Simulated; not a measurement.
# P2Ru (Pnnm): given cell or relaxed cell?

Wanted: the change of the gap of P2Ru (Pnnm) on relaxing cell and ions.

Calculated with an electronic-structure code; LDA, HSE06 and G0W0, plane waves, PAW.

**1. The starting structure**

Symmetry: Pnnm, No. 58, orthorhombic system. Conventional cell: a = 5.117 Å, b = 5.891 Å, c = 2.871 Å, α = 90.00°, β = 90.00°, γ = 90.00°. Nearest to P lie 1 P at 2.23 Å and 3 Ru at 2.35 to 2.37 Å. Nearest to Ru lie 6 P at 2.35 to 2.37 Å. Farther neighbours are not listed.

Coordinates:

```cif
data_structure
_symmetry_space_group_name_H-M 'Pnnm'
_symmetry_Int_Tables_number 58
_cell_length_a 5.1169
_cell_length_b 5.8915
_cell_length_c 2.8709
_cell_angle_alpha 90.000
_cell_angle_beta 90.000
_cell_angle_gamma 90.000
_cell_volume 86.55
loop_
_atom_site_label
_atom_site_type_symbol
_atom_site_symmetry_multiplicity
_atom_site_Wyckoff_symbol
_atom_site_fract_x
_atom_site_fract_y
_atom_site_fract_z
_atom_site_occupancy
P1 P 4 g 0.16170 0.37270 0.00000 1
Ru1 Ru 2 a 0.00000 0.00000 0.00000 1
```

The cell and positions come from the Crystallography Open Database and are kept as given unless a step says otherwise.

**2. LDA bands at the given cell**

Levels along a band path, at the cheap level, show where the edges lie and whether the meshes to come will hold them.

This step: DFT, LDA, plane waves, PAW; PAW set soft_1.

File input.yaml:

```yaml
crystal:
  lattice:
    - [5.1169, 0.0, 0.0]
    - [0.0, 5.8915, 0.0]
    - [0.0, 0.0, 2.8709]
  atoms:
    - { symbol: P, position: [0.1617, 0.3727, 0.0] }
    - { symbol: P, position: [0.8383, 0.6273, 0.0] }
    - { symbol: P, position: [0.6617, 0.1273, 0.5] }
    - { symbol: P, position: [0.3383, 0.8727, 0.5] }
    - { symbol: Ru, position: [0.0, 0.0, 0.0] }
    - { symbol: Ru, position: [0.5, 0.5, 0.5] }
kpoints:
  mp_grid: { grid: [4, 4, 8] }
  band_path:
    path:
      - [[0.0, 0.0, 0.0], [0.5, 0.0, 0.0], [0.5, 0.5, 0.0], [0.0, 0.5, 0.0], [0.0, 0.0, 0.0], [0.0, 0.0, 0.5], [0.5, 0.0, 0.5], [0.5, 0.5, 0.5], [0.0, 0.5, 0.5], [0.0, 0.0, 0.5]]
      - [[0.5, 0.0, 0.0], [0.5, 0.0, 0.5]]
      - [[0.0, 0.5, 0.0], [0.0, 0.5, 0.5]]
      - [[0.5, 0.5, 0.0], [0.5, 0.5, 0.5]]
    npoints: 10
hamiltonian:
  xc: lda
  pseudopotentials: { kind: paw, paw: { folder: soft_1 }, xc_functional: pbe }
scf:
  occupations: { method: fermi_dirac, width: 0.02 }
  n_extra_bands: 6
output:
  eigenvalues: true
  forces: true
  stress: true
  write_density: true
  write_potential: true
  elf: true
  volumetric_format: npy
```

On the command line:

```bash
dft run input.yaml --threads 2 --pin off --max-ram 92160MiB --backend cuda --events-out ev --progress --plain --runs-dir out --devices 1 --max-vram 13GiB
```

Numbers of over 12 decimals in the logs are rounded to 6 here.

The log of the run:

```text
scf.n_extra_bands = 6 over 26 filled bands (N_el = 52.0): the run solves 32 bands
GPUs: using 1 of 1 available (devices: 1).
Engine: dft, x86_64-unknown-linux-gnu
Pseudopotentials: kind: paw
Pseudopotential: P, paw, valence charge 5, recommended cutoff 420 eV (normal), soft_1/P.paw
Pseudopotential: Ru, paw, valence charge 16, recommended cutoff 420 eV (normal), soft_1/Ru.paw
Functional definition: SPW92
  exchange = slater_x
  correlation = pw_c
device memory: the entry about to start is reckoned to put 2.3 GiB on a device that reports 33.1 GiB free (of which the cap on the GPU budget leaves the run 13.0 GiB)
GPU FFT provider: cuFFT
GPU libraries: cuBLAS 13.8.2, cuFFT 12.4.0, cuSOLVER 12.3.4
Crystal: 6 atoms, lattice volume = 86.547 Å³
Basis set: ecut = 420 eV, 1671 PW (Γ)
Bands: 32, of which v1, the nominal top of the filled ones, is band 26 counted from 1 (25 counted from 0)
Symmetry: 8 space group operations
Space group: Pnnm (ITA 58), of the structure as read, at distance tolerance 4.4e-5 Å
k-points: 45 of 128
Non-local potential: P, projectors of the file, l = 0: 2, l = 1: 2, l = 2: 1
Non-local potential: Ru, projectors of the file, l = 0: 3, l = 1: 2, l = 2: 2, l = 3: 1
PAW form: soft (Blöchl's): semilocal exchange-correlation on the pseudo side does not see the compensation charge
PAW frozen core: P, regenerated for the run's functional, and the local potential with it (the file was generated under x = pbe(κ = 0.804, μ = 0.219515), c = pbe(β = 0.066725))
PAW frozen core: Ru, regenerated for the run's functional, and the local potential with it (the file was generated under x = pbe(κ = 0.804, μ = 0.219515), c = pbe(β = 0.066725))
PAW one-centre angular grid: P, 110 points (default); XC on 64 Gauss nodes
PAW one-centre angular grid: Ru, 590 points (default); XC on 64 Gauss nodes
Initial density: superposition of atomic densities (chi_scale 0.1, normalization cell, long waves kept (reshape's long-wave potential 0.00 eV rms))
Initial wavefunctions: pseudopotential atomic-orbital guess
GPU buffer pool allocated for 28800 grid points (all kernels)
GPU transforms: local potential and band sums: pruned to the plane-wave sphere, on 36×40×20
Functional: x = slater, c = lda
SCF iter   1: F=—  HF=-14426.518167 eV  |F-HF|=—  |Δ(HF+E_count)|=         —  Δρ=9.54e-2  dr2=7.73e0  ethr=3.10e-3  ⟨swp⟩=9.5  Hψ=7904  notcnv=0
preconditioner: auto → Resta (q_TF=auto, 2.506 Å⁻¹)  ε∞=10.2  [insulator: Δε(μ)=0.579 eV  Ē_g=7.907 eV  σ=0.020 eV  W_gap=1.00  n_scr=22 (ndim 8)  ℏωp=23.9 eV  f_vac=0.000  D(μ)=0.00/eV (n_scr^D=0)  ε∞_Penn≈10.2]
SCF iter   2: F=—  HF=-14425.079221 eV  |F-HF|=—  |Δ(HF+E_count)|=    1.44e0  Δρ=4.28e-2  dr2=1.21e0  ethr=3.10e-3  ⟨swp⟩=3.0  Hψ=2996  notcnv=0  defer=42
SCF iter   3: F=—  HF=-14424.779922 eV  |F-HF|=—  |Δ(HF+E_count)|=   2.99e-1  Δρ=8.03e-3  dr2=4.06e-2  ethr=2.32e-3  ⟨swp⟩=2.1  Hψ=2115  notcnv=0  defer=42
SCF iter   4: F=—  HF=-14424.771069 eV  |F-HF|=—  |Δ(HF+E_count)|=   8.85e-3  Δρ=1.08e-3  dr2=1.05e-3  ethr=7.82e-5  ⟨swp⟩=3.0  Hψ=2858  notcnv=0  defer=67
SCF iter   5: F=—  HF=-14424.770954 eV  |F-HF|=—  |Δ(HF+E_count)|=   1.15e-4  Δρ=2.60e-4  dr2=6.34e-5  ethr=2.03e-6  ⟨swp⟩=2.3  Hψ=2474  notcnv=0  defer=67
SCF iter   6: F=—  HF=-14424.770881 eV  |F-HF|=—  |Δ(HF+E_count)|=   7.25e-5  Δρ=5.16e-5  dr2=2.33e-6  ethr=1.22e-7  ⟨swp⟩=2.2  Hψ=2043  notcnv=0  defer=67
SCF iter   7: F=-14424.770881 eV  HF=-14424.770881 eV  |F-HF|=7.52e-9  |Δ(HF+E_count)|=   4.17e-7  Δρ=6.31e-6  dr2=3.35e-8  ethr=1.92e-10  ⟨swp⟩=14.1  Hψ=11568  notcnv=0
SCF 1 converged in 7 iterations: F = -14424.770881 eV  dr2 = 3.35e-8
[...]
device memory: the entry about to start is reckoned to put 1.0 GiB on a device that reports 33.4 GiB free (of which the cap on the GPU budget leaves the run 13.0 GiB)
NSCF: frozen V_eff on 124 k-points
SCF converged after 7 iterations
Free energy (F): -14424.770881 eV
Harris-Foulkes:  -14424.770881 eV  (|F-HF|=7.52e-9)
Internal energy: -14424.770881 eV  (E = F + TS)
E sigma→0 (E₀):  -14424.770881 eV
Entropy (-TS):   -0.000000 eV (-0.000 meV/atom)
Fermi energy:    13.821302 eV
--- Per-component energies (eV) ---
  E_band       = -257.505539
  E_kinetic    = 1208.317969
  E_local      = -4244.242374  (includes V_loc(G=0)·N_el)
  E_nonlocal   = 968.288521
  E_hartree    = 1552.806502
  E_xc         = -633.006749
  E_vxc        = -682.309386  (∫ρ·V_xc dr)
  E_paw        = -8881.712161  (= ΣΔE_a)
  E_vpaw       = -613.168508  (= ΣTr[D̂ρ^β])
  E_aug_tail   = 0.001115  (compensation charges beyond the density's cutoff)
  E_ewald      = -4396.836480
  E_core_change = 1.612775  (= ΣΔE_core)
  E_smearing   = -0.000000  (= −TS)
  E_closure    = 0.000000  (closes the sum)
  Σ components = -14424.770881   (vs F -14424.770881, Δ=0.00e0)
--- Forces (eV/Å), atoms counted from 1 ---
  atom   1  P      0.18706015    -0.10579074    -0.00000000
  atom   2  P     -0.18706015     0.10579074     0.00000000
  atom   3  P      0.18706015     0.10579074    -0.00000000
  atom   4  P     -0.18706015    -0.10579074     0.00000000
  atom   5  Ru     0.00000000     0.00000000     0.00000000
  atom   6  Ru     0.00000000     0.00000000     0.00000000
  max |Σ_I F_I| component: 5.55e-17 eV/Å
--- Stress (GPa, compression-positive) ---
       -5.477767       0.000000       0.000000
        0.000000      -5.761720      -0.000000
        0.000000      -0.000000      -4.218123
  P = ⅓ Tr σ = -5.1525 GPa (-51.525 kbar)
--- Band table (eV; the first three rows and the last of 45) ---
  k-point 0: bands = [... 22 lower, 12.3714, 12.7511, 13.0517, 13.3159, 15.1493, 16.6596, 17.0372, 17.5378, ... 2 higher]
  k-point 1: bands = [... 22 lower, 12.3322, 12.5061, 12.6037, 13.0595, 14.3536, 15.5135, 16.9713, 17.5368, ... 2 higher]
  k-point 2: bands = [... 22 lower, 12.2085, 12.2753, 12.5288, 12.7050, 14.0451, 14.3877, 16.6973, 16.7695, ... 2 higher]
  k-point 44: bands = [... 22 lower, 12.0503, 12.0503, 13.2975, 13.2975, 15.1306, 15.1306, 16.2853, 16.2853, ... 2 higher]
```

Elapsed: 8.7 s, on 1 × NVIDIA H100 80GB HBM3 (shared by 6 runs) with 2 threads of AMD EPYC 7R13 (Zen 3), shared host; peak memory 0.99 GiB; 15 s of CPU time.

The column dr2 measures how far the density is from self-consistency, as an energy; F and HF (Harris–Foulkes) agree once it is small.

This step gave:

* pressure: -5.153 GPa
* filled bands: 26
* gap: 0.4555 eV
* valence top at: T
* conduction bottom at: k = (0.000, 0.000, 0.250)
* least direct gap: 0.9482 eV

The gap is indirect, with the least direct gap 0.49 eV higher. The pressure of -5 GPa says that this functional would shrink the cell; it is kept.

**3. Relaxing cell and ions**

Gaps follow bond lengths, so the structure is brought to rest first.

input.yaml, the sections that differ from step 2:

```yaml
kpoints:
  mp_grid: { grid: [4, 4, 8] }
scf:
  occupations: { method: fermi_dirac, width: 0.02 }
relax:
  f_tol: 0.01
  max_steps: 60
  cell: {}
# crystal, hamiltonian: as in step 2
# output: removed
```

The log of the run:

```text
GPUs: using 1 of 1 available (devices: 1).
[...]
GPU FFT provider: cuFFT
GPU libraries: cuBLAS 13.8.2, cuFFT 12.4.0, cuSOLVER 12.3.4
Crystal: 6 atoms, lattice volume = 86.547 Å³
Basis set: ecut = 420 eV, 1671 PW (Γ)
Bands: 32, of which v1, the nominal top of the filled ones, is band 26 counted from 1 (25 counted from 0)
Symmetry: 8 space group operations
[...]
k-points: 45 of 128
[...]
GPU buffer pool allocated for 28800 grid points (all kernels)
[...]
SCF iter   1: F=—  HF=-14426.518167 eV  |F-HF|=—  |Δ(HF+E_count)|=         —  Δρ=9.54e-2  dr2=7.73e0  ethr=3.10e-3  ⟨swp⟩=9.5  Hψ=7904  notcnv=0
[...]
SCF iter   7: F=-14424.770881 eV  HF=-14424.770881 eV  |F-HF|=7.59e-9  |Δ(HF+E_count)|=   4.16e-7  Δρ=6.32e-6  dr2=3.36e-8  ethr=1.92e-10  ⟨swp⟩=3.1  Hψ=6060  notcnv=0
SCF 1 converged in 7 iterations: F = -14424.770881 eV  dr2 = 3.36e-8
[...]
relax step   1: F+E_penalty+E_count = -14424.77088104 eV  Δ(F+E_penalty+E_count) = +0.000e0 eV  max|allowed force component| = 1.871e-1 eV/Å  Δτ_max = 0.0000 Å  P = -5.153 GPa  Ω = 86.547 Å³  (7 SCF iters, dr2 threshold 1.00e-7 eV, accepted)
[...]
relax step   2: F+E_penalty+E_count = -14424.80848833 eV  Δ(F+E_penalty+E_count) = -3.761e-2 eV  max|allowed force component| = 2.066e-2 eV/Å  Δτ_max = 0.0076 Å  P = +0.756 GPa  Ω = 84.169 Å³  energy of the carried Pulay correction = +1.978e-3 eV  (6 SCF iters, dr2 threshold 6.00e-7 eV, accepted)
[...]
relax step   4: F+E_penalty+E_count = -14424.80956870 eV  Δ(F+E_penalty+E_count) = -2.347e-4 eV  max|allowed force component| = 3.126e-3 eV/Å  Δτ_max = 0.0015 Å  P = -0.018 GPa  Ω = 84.520 Å³  energy of the carried Pulay correction = +1.683e-3 eV  (6 SCF iters, dr2 threshold 3.09e-7 eV, accepted)
[...]
relax step   6: F+E_penalty+E_count = -14424.80796242 eV  Δ(F+E_penalty+E_count) = +1.617e-3 eV  max|allowed force component| = 4.908e-4 eV/Å  Δτ_max = 0.0000 Å  P = -0.015 GPa  Ω = 84.513 Å³  stress off target by 2.34e-2 GPa  SCF on the basis re-selected at this cell (its energy is not comparable with the rows above)  (6 SCF iters)
basis re-selected at this cell: Δ(F+E_penalty+E_count) = +1.617e-3 eV, ΔP = -0.014 GPa vs the last step (what re-selecting the basis moved, of the pressure what is left beyond the Pulay correction that the steps carried, after the strain that the cell walked since its last selection, with what the two solves' SCF thresholds leave and, on support functions, any second-order correction that the steps lacked; it is no m [...]
SCF converged after 6 iterations
Free energy (F): -14424.807962 eV
[...]
Internal energy: -14424.807962 eV  (E = F + TS)
E sigma→0 (E₀):  -14424.807962 eV
Entropy (-TS):   -0.000000 eV (-0.000 meV/atom)
Fermi energy:    14.283204 eV
[...]
--- Forces (eV/Å), atoms counted from 1 ---
  atom   1  P      0.00018285     0.00049085    -0.00000000
  atom   2  P     -0.00018285    -0.00049085     0.00000000
  atom   3  P      0.00018285    -0.00049085    -0.00000000
  atom   4  P     -0.00018285     0.00049085     0.00000000
  atom   5  Ru     0.00000000    -0.00000000     0.00000000
  atom   6  Ru    -0.00000000    -0.00000000     0.00000000
  max |Σ_I F_I| component: 3.23e-27 eV/Å
--- Stress (GPa, compression-positive) ---
       -0.012390      -0.000000       0.000000
       -0.000000      -0.007822       0.000000
        0.000000       0.000000      -0.023415
  P = ⅓ Tr σ = -0.0145 GPa (-0.145 kbar)
--- Band table (eV; the first three rows and the last of 45) ---
  k-point 0: bands = [... 22 lower, 12.7546, 13.1884, 13.4459, 13.7232, 15.6486, 17.2303, 17.6195, 18.0144, ... 2 higher]
  k-point 1: bands = [... 22 lower, 12.7092, 12.9391, 12.9822, 13.4624, 14.8310, 16.0542, 17.5473, 18.0175, ... 2 higher]
  k-point 2: bands = [... 22 lower, 12.5716, 12.6881, 12.9246, 13.1282, 14.5081, 14.8927, 17.2576, 17.2601, ... 2 higher]
  k-point 44: bands = [... 22 lower, 12.4154, 12.4154, 13.7660, 13.7660, 15.6245, 15.6245, 16.7608, 16.7608, ... 2 higher]
--- Relaxed structure (5 steps of the walk, 5 accepted, 1 SCFs on fresh bases) ---
  F+E_penalty+E_count = -14424.80796242 eV   max|allowed force component| = 4.908e-4 eV/Å   (the final SCF, on the basis selected at the relaxed cell)
  cell:  # Å, volume = 84.5132 Å³
    - [5.078231, 0, 0]
    - [0, 5.839269, -5.273815891593865e-18]
    - [0, -2.5699054643430065e-18, 2.850056]
  atoms:
    - { symbol: P, position: [0.162800, 0.371822, -1.0003044886812141e-19] }
    - { symbol: P, position: [0.837200, 0.628178, 1.0003044886812151e-19] }
    - { symbol: P, position: [0.662800, 0.128178, 0.500000] }
    - { symbol: P, position: [0.337200, 0.871822, 0.500000] }
    - { symbol: Ru, position: [0, 0, 0] }
    - { symbol: Ru, position: [0.500000, 0.5, 0.500000] }
```

Wall time 11 s (1 × NVIDIA H100 80GB HBM3 (shared by 6 runs) with 2 threads); peak memory 0.98 GiB.

Step by step:

```
step  energy less that of the first step (eV)  largest force component (eV/Å)  pressure (GPa)  volume (Å³)
   1                                   0.0000                          0.1871           -5.15        86.55
   2                                  -0.0376                          0.0207            0.76        84.17
   3                                  -0.0385                          0.0089           -0.01        84.55
   4                                  -0.0387                          0.0031           -0.02        84.52
   5                                  -0.0387                          0.0005            0.00        84.51
  6*                                  -0.0371                          0.0005           -0.01        84.51
```

Relaxation steps marked * repeat the geometry before them on a plane-wave basis chosen anew for their cell, so energy and pressure can jump there.

Forces are held to the 8 operations that the run works with; a distortion that breaks them can't arise in this run.

```
conventional cell, symmetrised  before  after  change
                         a (Å)   5.117  5.078  -0.8 %
                         b (Å)   5.891  5.839  -0.9 %
                         c (Å)   2.871  2.850  -0.7 %
              volume (Å³/atom)   14.42  14.09  -2.3 %
```

The relaxed structure:

```cif
data_structure
_symmetry_space_group_name_H-M 'P 1'
_symmetry_Int_Tables_number 1
_cell_length_a 5.0782
_cell_length_b 5.8393
_cell_length_c 2.8501
_cell_angle_alpha 90.000
_cell_angle_beta 90.000
_cell_angle_gamma 90.000
_cell_volume 84.51
loop_
_atom_site_label
_atom_site_type_symbol
_atom_site_fract_x
_atom_site_fract_y
_atom_site_fract_z
_atom_site_occupancy
P1 P 0.16280 0.37182 0.00000 1
P2 P 0.83720 0.62818 0.00000 1
P3 P 0.66280 0.12818 0.50000 1
P4 P 0.33720 0.87182 0.50000 1
Ru5 Ru 0.00000 0.00000 0.00000 1
Ru6 Ru 0.50000 0.50000 0.50000 1
```

**4. LDA at the relaxed cell**

File input.yaml:

```yaml
crystal:
  lattice:
    - [5.0782313639, 0.0, 0.0]
    - [0.0, 5.8392693235, 0.0]
    - [0.0, 0.0, 2.8500564597]
  atoms:
    - { symbol: P, position: [0.1627995768, 0.3718218996, 0.0] }
    - { symbol: P, position: [0.8372004232, 0.6281781004, 0.0] }
    - { symbol: P, position: [0.6627995768, 0.1281781004, 0.5] }
    - { symbol: P, position: [0.3372004232, 0.8718218996, 0.5] }
    - { symbol: Ru, position: [0.0, 0.0, 0.0] }
    - { symbol: Ru, position: [0.5, 0.5, 0.5] }
kpoints:
  mp_grid: { grid: [4, 4, 8] }
  band_path:
    path:
      - [[0.0, 0.0, 0.0], [0.5, 0.0, 0.0], [0.5, 0.5, 0.0], [0.0, 0.5, 0.0], [0.0, 0.0, 0.0], [0.0, 0.0, 0.5], [0.5, 0.0, 0.5], [0.5, 0.5, 0.5], [0.0, 0.5, 0.5], [0.0, 0.0, 0.5]]
      - [[0.5, 0.0, 0.0], [0.5, 0.0, 0.5]]
      - [[0.0, 0.5, 0.0], [0.0, 0.5, 0.5]]
      - [[0.5, 0.5, 0.0], [0.5, 0.5, 0.5]]
    npoints: 10
hamiltonian:
  xc: lda
  pseudopotentials: { kind: paw, paw: { folder: soft_1 }, xc_functional: pbe }
scf:
  occupations: { method: fermi_dirac, width: 0.02 }
  n_extra_bands: 6
output:
  eigenvalues: true
  forces: true
  stress: true
```

The log of the run:

```text
[...]
GPUs: using 1 of 1 available (devices: 1).
[...]
GPU FFT provider: cuFFT
GPU libraries: cuBLAS 13.8.2, cuFFT 12.4.0, cuSOLVER 12.3.4
Crystal: 6 atoms, lattice volume = 84.513 Å³
Basis set: ecut = 420 eV, 1659 PW (Γ)
Bands: 32, of which v1, the nominal top of the filled ones, is band 26 counted from 1 (25 counted from 0)
Symmetry: 8 space group operations
[...]
k-point 0: bands = [... 22 lower, 12.7546, 13.1884, 13.4459, 13.7232, 15.6486, 17.2303, 17.6195, 18.0144, ... 2 higher]
  k-point 1: bands = [... 22 lower, 12.7092, 12.9391, 12.9821, 13.4623, 14.8310, 16.0542, 17.5473, 18.0175, ... 2 higher]
  k-point 2: bands = [... 22 lower, 12.5715, 12.6881, 12.9246, 13.1282, 14.5081, 14.8927, 17.2576, 17.2601, ... 2 higher]
  k-point 44: bands = [... 22 lower, 12.4153, 12.4153, 13.7660, 13.7660, 15.6245, 15.6245, 16.7608, 16.7608, ... 2 higher]
[key lines of the parts left out:]
SCF converged after 7 iterations
Free energy (F): -14424.807962 eV
Fermi energy:    14.283188 eV
P = ⅓ Tr σ = -0.0146 GPa (-0.146 kbar)
```

Elapsed: 14 s, on 1 × NVIDIA H100 80GB HBM3 (shared by 6 runs) with 2 threads; peak memory 0.98 GiB; 20 s of CPU time.

This step gave:

- pressure: -0.01463 GPa
- gap: 0.4580 eV
- valence top at: T
- conduction bottom at: k = (0.000, 0.000, 0.250)
- least direct gap: 0.9830 eV

The gap is indirect, with the least direct gap 0.53 eV higher.

**5. HSE06 at the relaxed cell**

HSE06 mixes in a quarter of exact exchange at short range. Exchange couples all pairs of k points, which makes a full band path dear, so levels are read on the mesh and at chosen points.

This step: DFT, HSE06, plane waves, PAW; PAW set soft_1.

File input.yaml:

```yaml
crystal:
  lattice:
    - [5.0782313639, 0.0, 0.0]
    - [0.0, 5.8392693235, 0.0]
    - [0.0, 0.0, 2.8500564597]
  atoms:
    - { symbol: P, position: [0.1627995768, 0.3718218996, 0.0] }
    - { symbol: P, position: [0.8372004232, 0.6281781004, 0.0] }
    - { symbol: P, position: [0.6627995768, 0.1281781004, 0.5] }
    - { symbol: P, position: [0.3372004232, 0.8718218996, 0.5] }
    - { symbol: Ru, position: [0.0, 0.0, 0.0] }
    - { symbol: Ru, position: [0.5, 0.5, 0.5] }
kpoints:
  mp_grid: { grid: [4, 4, 6] }
  band_path:
    path:
      - [0.0, 0.0, 0.0]
      - [0.5, 0.0, 0.0]
      - [0.5, 0.5, 0.0]
      - [0.0, 0.5, 0.0]
      - [0.0, 0.0, 0.5]
      - [0.5, 0.0, 0.5]
      - [0.5, 0.5, 0.5]
      - [0.0, 0.5, 0.5]
      - [0.0, 0.0, 0.25]
      - [0.0, 0.25, 0.25]
    npoints: 1
hamiltonian:
  xc: hse06
  pseudopotentials: { kind: paw, paw: { folder: soft_1 } }
scf:
  occupations: { method: fixed }
  n_extra_bands: 6
output:
  eigenvalues: true
```

The log of the run:

```text
[...]
GPUs: using 1 of 1 available (devices: 1).
[...]
davidson cushion auto → on  (no smearing: the cushion is to keep the highest requested band from converging to the state above it; pin scf.eigensolver.cushion to override)
[...]
GPU FFT provider: cuFFT
GPU libraries: cuBLAS 13.8.2, cuFFT 12.4.0, cuSOLVER 12.3.4
Crystal: 6 atoms, lattice volume = 84.513 Å³
Basis set: ecut = 420 eV, 1659 PW (Γ)
[...]
Fermi energy:    13.811510 eV
[...]
--- Band table (eV; the first three rows and the last of 36) ---
  k-point 0: bands = [... 22 lower, 12.1497, 12.7918, 12.8475, 13.0549, 16.1181, 17.9193, 18.2864, 18.6938, ... 2 higher]
  k-point 1: bands = [... 22 lower, 12.1581, 12.4041, 12.4460, 12.6761, 14.9698, 16.0501, 18.1393, 18.4701, ... 2 higher]
  k-point 2: bands = [... 22 lower, 11.8020, 12.5338, 12.7109, 12.8739, 15.2260, 15.3336, 17.4786, 17.6306, ... 2 higher]
  k-point 35: bands = [... 22 lower, 11.7947, 11.7947, 13.4552, 13.4552, 16.3246, 16.3246, 17.4673, 17.4673, ... 2 higher]
[key lines of the parts left out:]
Free energy (F): -14790.127878 eV
```

It took 55 s on 1 × NVIDIA H100 80GB HBM3 (shared by 6 runs) with 2 threads; peak memory 1.7 GiB.

Numbers from this step:

```yaml
gap: 1.085 eV
valence_top_at: T
conduction_bottom_at: k = (0.000, 0.000, 0.250)
least_direct_gap: 1.840 eV
```

The gap stands +0.63 eV against LDA.

(Part 1 of 2 ends here.)

[Paths, hosts, dates, memory and timing lines, banners, echoed tables and standing remarks are left out of the program output.]

[Logs are printed without paths, hosts, clocks, repeated set-up lines and the standing remarks that a program may print on its own settings, such as how far it seeks lower states.]

[Runs of the session that timed out or met a known fault of the program may be left out.]

[Cells called generated may have been cut or substituted from an entry of the Crystallography Open Database or the Materials Project.]

[Hosts, paths, dates, database ids (printed as entryN), source tags and the programs' standing remarks are cut or masked in the printed files.]
